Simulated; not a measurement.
# H_O (−1) in a 54-atom cell of SrO (Fm-3m)

Wanted: the geometry of H_O at charge −1 in SrO (Fm-3m), and the states that it brings. We take a cell of 54 host atoms with 1 O taken out and 1 H put in.

Calculated with an electronic-structure code; plane-wave PAW DFT, r2SCAN; relaxation and single points of a defect supercell at fixed charge in a uniform background.

## (1) The starting structure

The cell holds 54 atoms: 27 Sr, 26 O and 1 H. Its edges and angles: a = 10.947 Å, b = 10.947 Å, c = 10.947 Å, α = 60.0°, β = 60.0°, γ = 60.0°. It derives from SrO (space group Fm-3m). Nearest the centre at fractional (0.667, 0.667, 0.333): H52 at 0.00 Å, Sr27 at 2.58 Å, Sr33 at 2.58 Å, Sr31 at 2.58 Å, Sr43 at 2.58 Å, Sr45 at 2.58 Å, Sr49 at 2.58 Å, O46 at 3.65 Å. The cell carries charge −1.

Coordinates:

```xyz
54
Lattice="0.0000 7.7404 7.7404 7.7404 0.0000 7.7404 7.7404 7.7404 0.0000" Properties=species:S:1:pos:R:3 pbc="T T T"
Sr    2.5801    2.5801    2.5801
O     0.0000    0.0000    0.0000
Sr    5.1603    5.1603    2.5801
O     2.5801    2.5801    0.0000
Sr    7.7404    7.7404    2.5801
O     5.1603    5.1603    0.0000
Sr    5.1603    2.5801    5.1603
O     2.5801    0.0000    2.5801
Sr    7.7404    5.1603    5.1603
O     5.1603    2.5801    2.5801
Sr   10.3205    7.7404    5.1603
O     7.7404    5.1603    2.5801
Sr    7.7404    2.5801    7.7404
O     5.1603    0.0000    5.1603
Sr   10.3205    5.1603    7.7404
O     7.7404    2.5801    5.1603
Sr   12.9007    7.7404    7.7404
O    10.3205    5.1603    5.1603
Sr    2.5801    5.1603    5.1603
O     0.0000    2.5801    2.5801
Sr    5.1603    7.7404    5.1603
O     2.5801    5.1603    2.5801
Sr    7.7404   10.3205    5.1603
O     5.1603    7.7404    2.5801
Sr    5.1603    5.1603    7.7404
O     2.5801    2.5801    5.1603
Sr    7.7404    7.7404    7.7404
O     5.1603    5.1603    5.1603
Sr   10.3205   10.3205    7.7404
O     7.7404    7.7404    5.1603
Sr    7.7404    5.1603   10.3205
O     5.1603    2.5801    7.7404
Sr   10.3205    7.7404   10.3205
O     7.7404    5.1603    7.7404
Sr   12.9007   10.3205   10.3205
O    10.3205    7.7404    7.7404
Sr    2.5801    7.7404    7.7404
O     0.0000    5.1603    5.1603
Sr    5.1603   10.3205    7.7404
O     2.5801    7.7404    5.1603
Sr    7.7404   12.9007    7.7404
O     5.1603   10.3205    5.1603
Sr    5.1603    7.7404   10.3205
O     2.5801    5.1603    7.7404
Sr    7.7404   10.3205   10.3205
O     5.1603    7.7404    7.7404
Sr   10.3205   12.9007   10.3205
O     7.7404   10.3205    7.7404
Sr    7.7404    7.7404   12.9007
O     5.1603    5.1603   10.3205
Sr   10.3205   10.3205   12.9007
H     7.7404    7.7404   10.3205
Sr   12.9007   12.9007   12.9007
O    10.3205   10.3205   10.3205
```

Known beforehand: the electronic dielectric constant, 3.86, and the static one, 21.43, computed on the host (DFPT, PBEsol, on the r2SCAN cell), and a cell off the functional's own equilibrium shifts the ionic part.

The cell's shortest repeat is 10.9 Å.

The total moment is held at 2 μB.

## (2) Relaxation, r2SCAN

Each atom starts 0.05 Å or so off its site in a random direction: a symmetric start keeps its symmetry, and would miss off-centre moves and Jahn–Teller distortions. Forces are taken at one point at (¼, ¼, ¼). The cell holds 1 electron more than the neutral one, with a uniform background that keeps it neutral on the whole. The moment is locked at 2 μB to get this spin state; other moments, where tried, are runs of their own.

The input, qm1_M2.relax/input.yaml:

```yaml
crystal:
  lattice:
    - [0.0, 2.58013597, 2.58013597]
    - [2.58013597, 0.0, 2.58013597]
    - [2.58013597, 2.58013597, 0.0]
  atoms:
    - { symbol: Sr, position: [0.5, 0.5, 0.5] }
    - { symbol: O, position: [0.0, 0.0, 0.0] }
  supercell: [3, 3, 3]
  defects: [{ substitution: { at: 51, symbol: H } }]
total_charge: -1
basis:
  ecutwfc: 500
  xc_grid: 2
hamiltonian:
  xc: r2scan
  pseudopotentials: { kind: paw, paw: { folder: soft_1 } }
kpoints:
  mp_grid: { grid: [1, 1, 1], shift: [0.25, 0.25, 0.25] }
magnetization:
  spin_polarized: true
  initial_magnetization: 2
  spin_locking: { lock_magnetization: hard }
scf:
  occupations: { method: fixed }
  max_iter: 60
output:
  forces: true
  charged_corrections: { epsilon: 3.86, static_epsilon: 21.43 }
relax:
  f_tol: 0.02
  max_steps: 80
  random_displacement: { amplitude: 0.05, seed: 9742 }
checkpoint:
  write: "../qm1_M2.relax.run"
  compress: false
  write_wavefunctions: true
  write_every: 100000
```

The run is started by

```
> dft run input.yaml --threads 4 --pin off --max-ram 15073MiB --backend cpu --events-out ev --progress --plain --runs-dir out
```

Numbers of over 12 decimals in the logs are rounded to 6 here.

The program printed:

```text
[... repeated set-up lines and file paths are left out, and long positions are rounded to six places ...]
Warning: This run holds its total moment fixed (magnetization.spin_locking.lock_magnetization: hard) and mixes its density by anderson or broyden (scf.mixing.algorithm, typed or taken by auto). [...]
Engine: dft, aarch64-unknown-linux-gnu
Pseudopotentials: kind: paw
Pseudopotential: Sr, paw, valence charge 10, recommended cutoff 500 eV (meta_gga), soft_1/Sr.paw
Pseudopotential: O, paw, valence charge 6, recommended cutoff 500 eV (meta_gga), soft_1/O.paw
Pseudopotential: H, paw, valence charge 1, recommended cutoff 500 eV (meta_gga), soft_1/H.paw
Functional definition: r2SCAN
  parameter k0 = 0.174
  parameter k1 = 0.065
  parameter a1 = 4.9479
  exchange = r2scan_x(k0 = k0, k1 = k1, a1 = a1)
  correlation = r2scan_c
Crystal: 54 atoms, lattice volume = 927.516 Å³
Basis set: ecut = 500 eV, 23505 PW (Γ), exchange–correlation on 160×160×160 points (8 copies of the dense FFT grid, shifted against one another)
Bands: 269, of which v1, the nominal top of the filled ones, is band 214 counted from 1 (213 counted from 0)
Symmetry: 1 space group operations
k-points: 1
Non-local potential: Sr, projectors of the file, l = 0: 3, l = 1: 2, l = 2: 2
Non-local potential: O, projectors of the file, l = 0: 2, l = 1: 2, l = 2: 1
Non-local potential: H, projectors of the file, l = 0: 2, l = 1: 1
PAW form: soft (Blöchl's): semilocal exchange-correlation on the pseudo side does not see the compensation charge
PAW frozen core: Sr, regenerated for the run's functional (the file was generated under x = pbe(κ = 0.804, μ = 0.219515), c = pbe(β = 0.066725))
PAW frozen core: O, regenerated for the run's functional (the file was generated under x = pbe(κ = 0.804, μ = 0.219515), c = pbe(β = 0.066725))
PAW one-centre angular grid: Sr, 302 points (default); XC on 160 Gauss nodes
PAW one-centre angular grid: O, 302 points (default); XC on 160 Gauss nodes
PAW one-centre angular grid: H, 302 points (default); XC on 160 Gauss nodes
Initial density: superposition of atomic densities (chi_scale 0.1, normalization cell, long waves kept (reshape's long-wave potential 0.32 eV rms))
Starting moments: Σ|m| = 2 μB on 54 of 54 sites
Initial wavefunctions: pseudopotential atomic-orbital guess
Functional: x = r2scan, c = r2scan; τ floored in thin density (d = 2e-4 eV/Å³)
SCF iter   1: F=—  HF=-110865.631844 eV  |F-HF|=—  |Δ(HF+E_count)|=         —  Δρ=4.22e-2 (↑4.22e-2 ↓4.09e-2)  dr2=6.11e1  dr2_τ=4.94e-1  dr2_m=8.87e-2  M=2.000 μB ∫|m|=2.048 μB  β_m=1.20  ethr=3.10e-3  ⟨swp⟩=11.0  Hψ=2524  notcnv=0  defer=106
preconditioner: auto → Resta (q_TF=auto, 2.398 Å⁻¹)  ε∞=3.2  [insulator: Δε(μ)=0.074 eV  Ē_g=16.035 eV  n_scr=180 (ndim 8)  ℏωp=23.6 eV  f_vac=0.000  ε∞_Penn≈3.2]
spin=Collinear: Resta preconditioning applied to the charge; magnetization (m = ρ↑ − ρ↓) channel mixes plain (no charge-response kernel on spin).
SCF iter   2: F=—  HF=-110860.155086 eV  |F-HF|=—  |Δ(HF+E_count)|=    5.48e0  Δρ=1.57e-2 (↑1.55e-2 ↓1.57e-2)  dr2=1.19e1  dr2_τ=2.16e-1  dr2_m=7.33e-3  M=2.000 μB ∫|m|=2.135 μB  β_m=1.20  ethr=3.10e-3  ⟨swp⟩=8.0  Hψ=1166  notcnv=0  defer=104  κ⁻¹=1.0e0(r=1)
SCF iter   3: F=—  HF=-110860.207047 eV  |F-HF|=—  |Δ(HF+E_count)|=   5.20e-2  Δρ=9.86e-3 (↑9.74e-3 ↓9.86e-3)  dr2=4.35e0  dr2_τ=3.88e-2  dr2_m=1.03e-2  M=2.000 μB ∫|m|=2.130 μB  β_m=1.20  ethr=2.78e-3  ⟨swp⟩=5.0  Hψ=699  notcnv=0  defer=107  κ⁻¹=5.3e-2(r=2)
SCF iter   4: F=—  HF=-110861.758937 eV  |F-HF|=—  |Δ(HF+E_count)|=    1.55e0  Δρ=5.38e-3 (↑5.38e-3 ↓5.12e-3)  dr2=1.54e0  dr2_τ=8.48e-3  dr2_m=1.11e-2  M=2.000 μB ∫|m|=2.194 μB  β_m=1.20  ethr=1.02e-3  ⟨swp⟩=6.0  Hψ=1238  notcnv=0  defer=107  κ⁻¹=8.5e-3(r=3)
SCF iter   5: F=—  HF=-110861.889724 eV  |F-HF|=—  |Δ(HF+E_count)|=   1.31e-1  Δρ=3.88e-3 (↑3.87e-3 ↓3.88e-3)  dr2=8.09e-1  dr2_τ=5.17e-3  dr2_m=4.31e-4  M=2.000 μB ∫|m|=2.237 μB  β_m=1.20  ethr=3.60e-4  ⟨swp⟩=6.5  Hψ=1083  notcnv=0  defer=107  κ⁻¹=3.4e-3(r=4)
SCF iter   6: F=—  HF=-110862.010272 eV  |F-HF|=—  |Δ(HF+E_count)|=   1.21e-1  Δρ=1.45e-3 (↑1.40e-3 ↓1.45e-3)  dr2=1.15e-1  dr2_τ=1.11e-3  dr2_m=3.18e-3  M=2.000 μB ∫|m|=2.302 μB  β_m=1.20  ethr=1.89e-4  ⟨swp⟩=8.5  Hψ=1118  notcnv=0  defer=107  κ⁻¹=6.5e-4(r=5)
SCF iter   7: F=—  HF=-110862.022783 eV  |F-HF|=—  |Δ(HF+E_count)|=   1.25e-2  Δρ=8.91e-4 (↑8.50e-4 ↓8.91e-4)  dr2=3.71e-2  dr2_τ=3.36e-4  dr2_m=3.70e-4  M=2.000 μB ∫|m|=2.292 μB  β_m=1.20  ethr=2.68e-5  ⟨swp⟩=6.5  Hψ=856  notcnv=0  defer=106  κ⁻¹=2.5e-4(r=6)
SCF iter   8: F=—  HF=-110862.026425 eV  |F-HF|=—  |Δ(HF+E_count)|=   3.64e-3  Δρ=5.47e-4 (↑5.47e-4 ↓4.79e-4)  dr2=1.36e-2  dr2_τ=1.32e-4  dr2_m=1.68e-4  M=2.000 μB ∫|m|=2.275 μB  β_m=1.20  ethr=8.68e-6  ⟨swp⟩=9.0  Hψ=947  notcnv=0  defer=108  κ⁻¹=8.4e-5(r=7)
SCF iter   9: F=—  HF=-110862.028287 eV  |F-HF|=—  |Δ(HF+E_count)|=   1.86e-3  Δρ=2.35e-4 (↑2.35e-4 ↓1.87e-4)  dr2=2.14e-3  dr2_τ=2.10e-5  dr2_m=5.54e-5  M=2.000 μB ∫|m|=2.276 μB  β_m=1.20  ethr=3.18e-6  ⟨swp⟩=5.0  Hψ=849  notcnv=0  defer=106  κ⁻¹=2.2e-5(r=8)
SCF iter  10: F=—  HF=-110862.030861 eV  |F-HF|=—  |Δ(HF+E_count)|=   2.57e-3  Δρ=8.31e-5 (↑8.20e-5 ↓8.31e-5)  dr2=2.02e-4  dr2_τ=3.45e-6  dr2_m=3.11e-6  M=2.000 μB ∫|m|=2.280 μB  β_m=1.20  ethr=4.99e-7  ⟨swp⟩=4.5  Hψ=960  notcnv=0  defer=106  κ⁻¹=2.6e-5(r=8)
SCF iter  11: F=—  HF=-110862.030954 eV  |F-HF|=—  |Δ(HF+E_count)|=   9.31e-5  Δρ=5.30e-5 (↑5.30e-5 ↓4.89e-5)  dr2=7.36e-5  dr2_τ=1.20e-6  dr2_m=1.25e-6  M=2.000 μB ∫|m|=2.278 μB  β_m=1.20  ethr=4.71e-8  ⟨swp⟩=3.5  Hψ=758  notcnv=0  defer=106  κ⁻¹=1.3e-5(r=8)
SCF iter  12: F=—  HF=-110862.030988 eV  |F-HF|=—  |Δ(HF+E_count)|=   3.40e-5  Δρ=3.75e-5 (↑3.75e-5 ↓2.91e-5)  dr2=5.22e-5  dr2_τ=4.56e-7  dr2_m=9.05e-7  M=2.000 μB ∫|m|=2.277 μB  β_m=1.20  ethr=1.72e-8  ⟨swp⟩=3.5  Hψ=711  notcnv=0  defer=106  κ⁻¹=5.2e-6(r=8)
SCF iter  13: F=—  HF=-110862.031004 eV  |F-HF|=—  |Δ(HF+E_count)|=   1.55e-5  Δρ=2.29e-5 (↑2.29e-5 ↓1.80e-5)  dr2=1.92e-5  dr2_τ=1.71e-7  dr2_m=3.54e-7  M=2.000 μB ∫|m|=2.277 μB  β_m=1.20  ethr=1.22e-8  ⟨swp⟩=4.0  Hψ=759  notcnv=0  defer=106  κ⁻¹=2.7e-6(r=8)
SCF iter  14: F=-110862.031009 eV  HF=-110862.031010 eV  |F-HF|=9.27e-7  |Δ(HF+E_count)|=   5.87e-6  Δρ=1.14e-5 (↑1.14e-5 ↓1.02e-5)  dr2=5.60e-6  dr2_τ=3.96e-8  dr2_m=3.33e-8  M=2.000 μB ∫|m|=2.277 μB  ethr=2.34e-9  ⟨swp⟩=8.0  Hψ=1818  notcnv=0
SCF 1 converged in 14 iterations: F = -110862.031009 eV  dr2 = 5.60e-6
  greatest PAW one-centre occupation: 0.989 electrons in one spin orbital (limit 2), on the Sr atom at site 38 (counted from 0), in its partial waves of l = 0
[...]
SCF iter   7: F=—  HF=-110862.825137 eV  |F-HF|=—  |Δ(HF+E_count)|=   5.67e-7  Δρ=5.56e-6 (↑5.56e-6 ↓5.53e-6)  dr2=1.21e-6  dr2_τ=1.40e-8  dr2_m=4.43e-8  M=2.000 μB ∫|m|=2.303 μB  β_m=1.20  ethr=1.69e-9  ⟨swp⟩=2.0  Hψ=582  notcnv=0  defer=96  κ⁻¹=1.3e-4(r=6)
SCF iter   8: F=—  HF=-110862.825137 eV  |F-HF|=—  |Δ(HF+E_count)|=   3.95e-7  Δρ=2.97e-6 (↑2.97e-6 ↓2.88e-6)  dr2=3.23e-7  dr2_τ=3.26e-9  dr2_m=8.38e-9  M=2.000 μB ∫|m|=2.303 μB  β_m=1.20  ethr=2.82e-10  ⟨swp⟩=3.0  Hψ=864  notcnv=0  defer=96  κ⁻¹=1.4e-5(r=7)
SCF iter   9: F=—  HF=-110862.825137 eV  |F-HF|=—  |Δ(HF+E_count)|=   9.63e-8  Δρ=2.17e-6 (↑2.17e-6 ↓1.75e-6)  dr2=9.57e-8  dr2_τ=1.46e-9  dr2_m=5.13e-9  M=2.000 μB ∫|m|=2.303 μB  β_m=1.20  ethr=2.34e-11  ⟨swp⟩=4.5  Hψ=1726  notcnv=0  κ⁻¹=5.2e-6(r=8)
SCF iter  10: F=—  HF=-110862.825138 eV  |F-HF|=—  |Δ(HF+E_count)|=   3.63e-8  Δρ=1.33e-6 (↑1.33e-6 ↓1.17e-6)  dr2=4.33e-8  dr2_τ=5.84e-10  dr2_m=1.06e-9  M=2.000 μB ∫|m|=2.303 μB  β_m=1.20  ethr=2.24e-11  ⟨swp⟩=4.0  Hψ=1484  notcnv=0  κ⁻¹=9.1e-6(r=8)
SCF iter  11: F=—  HF=-110862.825138 eV  |F-HF|=—  |Δ(HF+E_count)|=   1.31e-8  Δρ=9.22e-7 (↑9.22e-7 ↓7.57e-7)  dr2=2.13e-8  dr2_τ=2.87e-10  dr2_m=5.91e-10  M=2.000 μB ∫|m|=2.303 μB  β_m=1.20  ethr=1.01e-11  ⟨swp⟩=3.5  Hψ=1347  notcnv=0  κ⁻¹=6.5e-6(r=8)
SCF iter  12: F=-110862.825138 eV  HF=-110862.825138 eV  |F-HF|=4.07e-10  |Δ(HF+E_count)|=   7.89e-9  Δρ=3.15e-7 (↑3.15e-7 ↓2.94e-7)  dr2=3.33e-9  dr2_τ=4.11e-11  dr2_m=8.06e-11  M=2.000 μB ∫|m|=2.303 μB  ethr=4.99e-12  ⟨swp⟩=3.5  Hψ=1404  notcnv=0
SCF 9 converged in 12 iterations: F = -110862.825138 eV  dr2 = 3.33e-9
relax step   9: F+E_penalty+E_count = -110862.82513754 eV  Δ(F+E_penalty+E_count) = -6.696e-4 eV  max|allowed force component| = 1.248e-2 eV/Å  Δτ_max = 0.0030 Å  (12 SCF iters, accepted)
NSCF: frozen V_eff on 1 k-points
the band table was solved once a step of the walk had ended and its energy, with any forces and stress, was formed, with the checks that follow a solve (2865 applications of the Hamiltonian). They found nothing against the state; [...]
iter 1 solved again at ethr=1.00e-12 eV; its pass at ethr=3.10e-3 eV (dr2=3.42e-9 eV) is discarded
SCF iter   1: F=—  HF=-110862.825138 eV  |F-HF|=—  |Δ(HF+E_count)|=         —  Δρ=3.14e-7 (↑3.14e-7 ↓2.94e-7)  dr2=3.30e-9  dr2_τ=4.06e-11  dr2_m=8.03e-11  M=2.000 μB ∫|m|=2.303 μB  β_m=1.20  ethr=1.00e-12  ⟨swp⟩=2.0  Hψ=1909  notcnv=0
SCF iter   2: F=-110862.825138 eV  HF=-110862.825138 eV  |F-HF|=1.02e-10  |Δ(HF+E_count)|=  1.75e-10  Δρ=2.37e-7 (↑2.37e-7 ↓2.18e-7)  dr2=2.16e-9  dr2_τ=1.84e-11  dr2_m=1.97e-11  M=2.000 μB ∫|m|=2.303 μB  ethr=1.00e-12  ⟨swp⟩=2.0  Hψ=918  notcnv=0
SCF 10 converged in 2 iterations: F = -110862.825138 eV  dr2 = 2.16e-9
NSCF: frozen V_eff on 1 k-points
the band table was solved once a step of the walk had ended and its energy, with any forces and stress, was formed, with the checks that follow a solve (1917 applications of the Hamiltonian). They found nothing against the state; [...]
SCF converged after 2 iterations
Stability not checked: this state was not tested for a lower state beside it, because the mixer in use, unlike msr1, does not test its closes by its own steps (another_mixer; see scf.mixing.algorithm and scf.lower_state_search)
Magnetization: 2.0000 μB (215.0000 up, 213.0000 down)
Absolute magnetization: 2.2912 μB (∫|ρ↑−ρ↓|, with the PAW one-centre terms)
Spin contamination: 0.0011 ħ² per cell (⟨S²⟩ above its minimum at these occupations)
Per-site moments (μB) at R_I (Å): [(0.020020, 1.062637), (-0.00378846, 1.020822), (0.019669, 1.063225), [... 51 left out ...]
Free energy (F): -110862.825138 eV
Harris-Foulkes:  -110862.825138 eV  (|F-HF|=1.02e-10)
Internal energy: -110862.825138 eV  (E = F + TS)
E sigma→0 (E₀):  -110862.825138 eV
Fermi energy:    11.623895 (↑ 11.623895, ↓ 7.365325) eV
--- Per-component energies (eV) ---
  E_band       = -1937.182056
  E_kinetic    = 10815.536016
  E_local      = -24011.137932  (includes V_loc(G=0)·N_el)
  E_nonlocal   = 7620.067863
  E_hartree    = 6459.464253
  E_xc         = -6374.392613
  E_vxc        = -7368.027091  (∫ρ·V_xc dr)
  E_paw        = -77496.328802  (= ΣΔE_a)
  E_vpaw       = -2333.287724  (= ΣTr[D̂ρ^β])
  E_aug_tail   = 0.007138  (compensation charges beyond the density's cutoff)
  E_vtau       = 420.731215  (kinetic-family band-sum trace: ∫τ·v_τ [+ j·A + Jᵃ·Aᵃ] dr)
  E_ewald      = -27871.267612
  E_core_change = -4.773447  (= ΣΔE_core)
  E_smearing   = -0.000000  (= −TS)
  E_closure    = 0.000000  (closes the sum)
  E_deformation_potential = -18.508516  (in the stress; not in F)
  Σ components = -110862.825138   (vs F -110862.825138, Δ=0.00e0)
--- Forces (eV/Å), atoms counted from 1 ---
  atom   1  Sr    -0.00133259    -0.00157098     0.00709968
  atom   2  O      0.00005532    -0.00388520    -0.00878068
  [... 24 atoms left out ...]
  atom  27  Sr    -0.00243536    -0.00356094     0.00978647
  [... 3 atoms left out ...]
  atom  31  Sr     0.00568160    -0.00241222     0.00254896
  [... 1 atom left out ...]
  atom  33  Sr     0.00015514     0.00104348     0.00220797
  [... 2 atoms left out ...]
  atom  36  O     -0.00030204     0.00612633    -0.00391536
  [... 6 atoms left out ...]
  atom  43  Sr     0.00166215    -0.00055644    -0.00256495
  [... 1 atom left out ...]
  atom  45  Sr     0.00048638    -0.00386766    -0.00091029
  [... 2 atoms left out ...]
  atom  48  O     -0.00045806     0.00214751    -0.00245463
  atom  49  Sr    -0.00081734     0.00343368    -0.00232841
  [... 2 atoms left out ...]
  atom  52  H     -0.00045770     0.00231194    -0.00028930
  [... 1 atom left out ...]
  atom  54  O      0.01247267     0.00926055    -0.00149342
  max |Σ_I F_I| component: 1.31e-3 eV/Å
--- Charged-cell corrections in eV (Makov–Payne, q = -1.000 e, ε = 21.430) ---
  F (periodic)     = -110862.825138  (uncorrected; the corrections below are reported, never added to it)
  E_corr1          = +0.099502  (monopole, q²α_M/2εL)
  F Makov-Payne    = -110862.725635  (F + E_corr1; no measured alignment; for a localised charge, not one spread in a band: unchecked)
  no potential alignment in this run, which stands beside a crystal: run the host's input off dft write-host-input, and read the two finished runs by dft place-levels (neither reads a slab, a wire or a sheet, whose cell leaves a vacuum)
--- Band table (eV) ---
  k-point 0 ↑: bands = ["-25.9881", "-25.9567", "-25.9522", "-25.9426", [... 261 left out ...] "15.4175", "15.4750", "15.6590", "15.6825"]
  k-point 0 ↓: bands = ["-25.9634", "-25.9317", "-25.9272", "-25.9186", [... 261 left out ...] "15.4797", "15.5529", "15.7349", "15.7427"]
--- Relaxed structure (9 steps of the walk, 7 accepted, 0 SCFs on fresh bases) ---
  F+E_penalty+E_count = -110862.82513754 eV   max|allowed force component| = 1.248e-2 eV/Å
  atoms:
    - { symbol: Sr, position: [0.166691, 0.167219, 0.166590] }
    - { symbol: O, position: [0.000632, -0.000705, -0.000497] }
    [... 24 atoms left out ...]
    - { symbol: Sr, position: [0.493273, 0.493733, 0.506504] }
    [... 3 atoms left out ...]
    - { symbol: Sr, position: [0.494518, 0.838394, 0.160454] }
    [... 1 atom left out ...]
    - { symbol: Sr, position: [0.493621, 0.839695, 0.506812] }
    [... 2 atoms left out ...]
    - { symbol: O, position: [0.335734, 0.666704, 0.664404] }
    [... 6 atoms left out ...]
    - { symbol: Sr, position: [0.840732, 0.493383, 0.159355] }
    [... 1 atom left out ...]
    - { symbol: Sr, position: [0.840200, 0.494436, 0.505641] }
    [... 2 atoms left out ...]
    - { symbol: O, position: [0.667572, 0.336404, 0.662800] }
    - { symbol: Sr, position: [0.840575, 0.839639, 0.159941] }
    [... 2 atoms left out ...]
    - { symbol: H, position: [0.666989, 0.667062, 0.332712] }
    [... 1 atom left out ...]
    - { symbol: O, position: [0.667694, 0.666145, 0.663808] }
```

Elapsed: 7.6 min, on 4 threads of Arm Neoverse V2, shared host; peak memory 3.8 GiB.

The steps of the relaxation:

```
step  energy less that of the first step (eV)  largest force component (eV/Å)
   1                                   0.0000                          1.3258
   2                                  -0.6339                          0.5633
   3                                  -0.7876                          0.0498
   4                                  -0.7908                          0.0303
   5                                  -0.7921                          0.0279
   6                                  -0.7906                          0.0530
   7                                  -0.7935                          0.0166
   8                                  -0.7916                          0.0637
   9                                  -0.7941                          0.0125
```

Relaxation steps 6, 8 were tried and not accepted.

The atoms that moved most (Å, from the sites as typed, ahead of the random displacement, the mean shift of all atoms taken out):

```
atom      dx      dy      dz  length
Sr43  -0.106   0.000   0.002   0.106
Sr33   0.104   0.002  -0.004   0.104
Sr27   0.004  -0.003  -0.104   0.104
Sr49  -0.001   0.003   0.101   0.101
Sr45   0.003   0.096   0.007   0.096
Sr31  -0.007  -0.092  -0.007   0.092
 O48  -0.004  -0.024   0.027   0.037
 O10   0.024  -0.021  -0.005   0.032
```

The largest force component ends at 0.0125 eV/Å, within the tolerance of 0.02 eV/Å. The energy fell by 0.79 eV, counted from the randomly displaced start.

Neighbours of H52 at the end:

```
atom  distance (Å)
Sr31         2.668
Sr45         2.679
Sr49         2.679
Sr33         2.684
Sr43         2.686
Sr27         2.686
 O48         3.616
 O38         3.619
 O10         3.620
 O22         3.620
 O54         3.623
 O16         3.624
 O34         3.626
 O46         3.626
 O50         3.627
 O36         3.629
```

[end of part 1 of 2]

[Logs are printed without paths, hosts, clocks, repeated set-up lines and the standing remarks that a program may print on its own settings, such as how far it seeks lower states.]

[Hosts, paths, dates, database ids (printed as entryN), source tags and the programs' standing remarks are cut or masked in the printed files.]

[A defect's name tells the site on which it was built; relaxed atoms can leave that site.]

[For some hosts the program warned that the k-mesh of the response run may be too coarse for force constants and the static dielectric constant; such warnings are not shown here.]
